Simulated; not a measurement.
# Direct or indirect: TeWS sheet (P3m1)

```xyz
3
Lattice="3.3665 0.0000 0.0000 -1.6832 2.9155 0.0000 0.0000 0.0000 30.5170" Properties=species:S:1:pos:R:3 pbc="T T T"
W     0.0000    0.0000    9.4380
Te    0.0000    1.9436   11.3493
S     0.0000    1.9436    7.9587
```

Method: PBE, independent particles, without spin-orbit coupling, line width 0.1 eV (Gaussian). The band structure gives a fundamental gap of 1.21 eV. The spectrum of vertical transitions near the edge:

```tsv
E (eV)	absorbance (%), E ∥ xy
0.72	0.00
0.84	0.00
0.96	0.00
1.08	0.00
1.20	0.00
1.32	0.01
1.44	0.39
1.56	3.01
1.68	5.05
1.80	6.23
1.92	9.23
2.04	12.33
2.16	14.25
2.28	10.45
2.40	7.22
2.52	7.64
2.64	10.66
2.76	19.22
```

**Question.** Is the gap direct or indirect, and about where do vertical transitions set in?

**Answer.** Indirect, by the band path, whose least direct gap is 1.54 eV. The curves fit this: they stay near zero above 1.21 eV and rise only from about 1.5 eV, though a forbidden direct transition would look alike. Lines are broadened by 0.1 eV, which spreads the edge, and phonons, which would give weak absorption from the fundamental gap up, are left out.

Cells made by substitution are models, which may or may not match a known phase.

Wall times of the underlying runs (PBE, TeWS, 3 atoms, k-mesh 9×9×1, cutoff 420 eV), all on 4 threads of AMD EPYC 7R43 (Zen 3), shared host:

| run | dense mesh | wall time |
| --- | --- | --- |
| cell relaxation | – | 20 s |
| SCF and bands | – | 11 s |
| SCF and optical response | 18×18×1 | 74 s |

[Logs are printed without paths, hosts, clocks, repeated set-up lines and the standing remarks that a program may print on its own settings, such as how far it seeks lower states.]
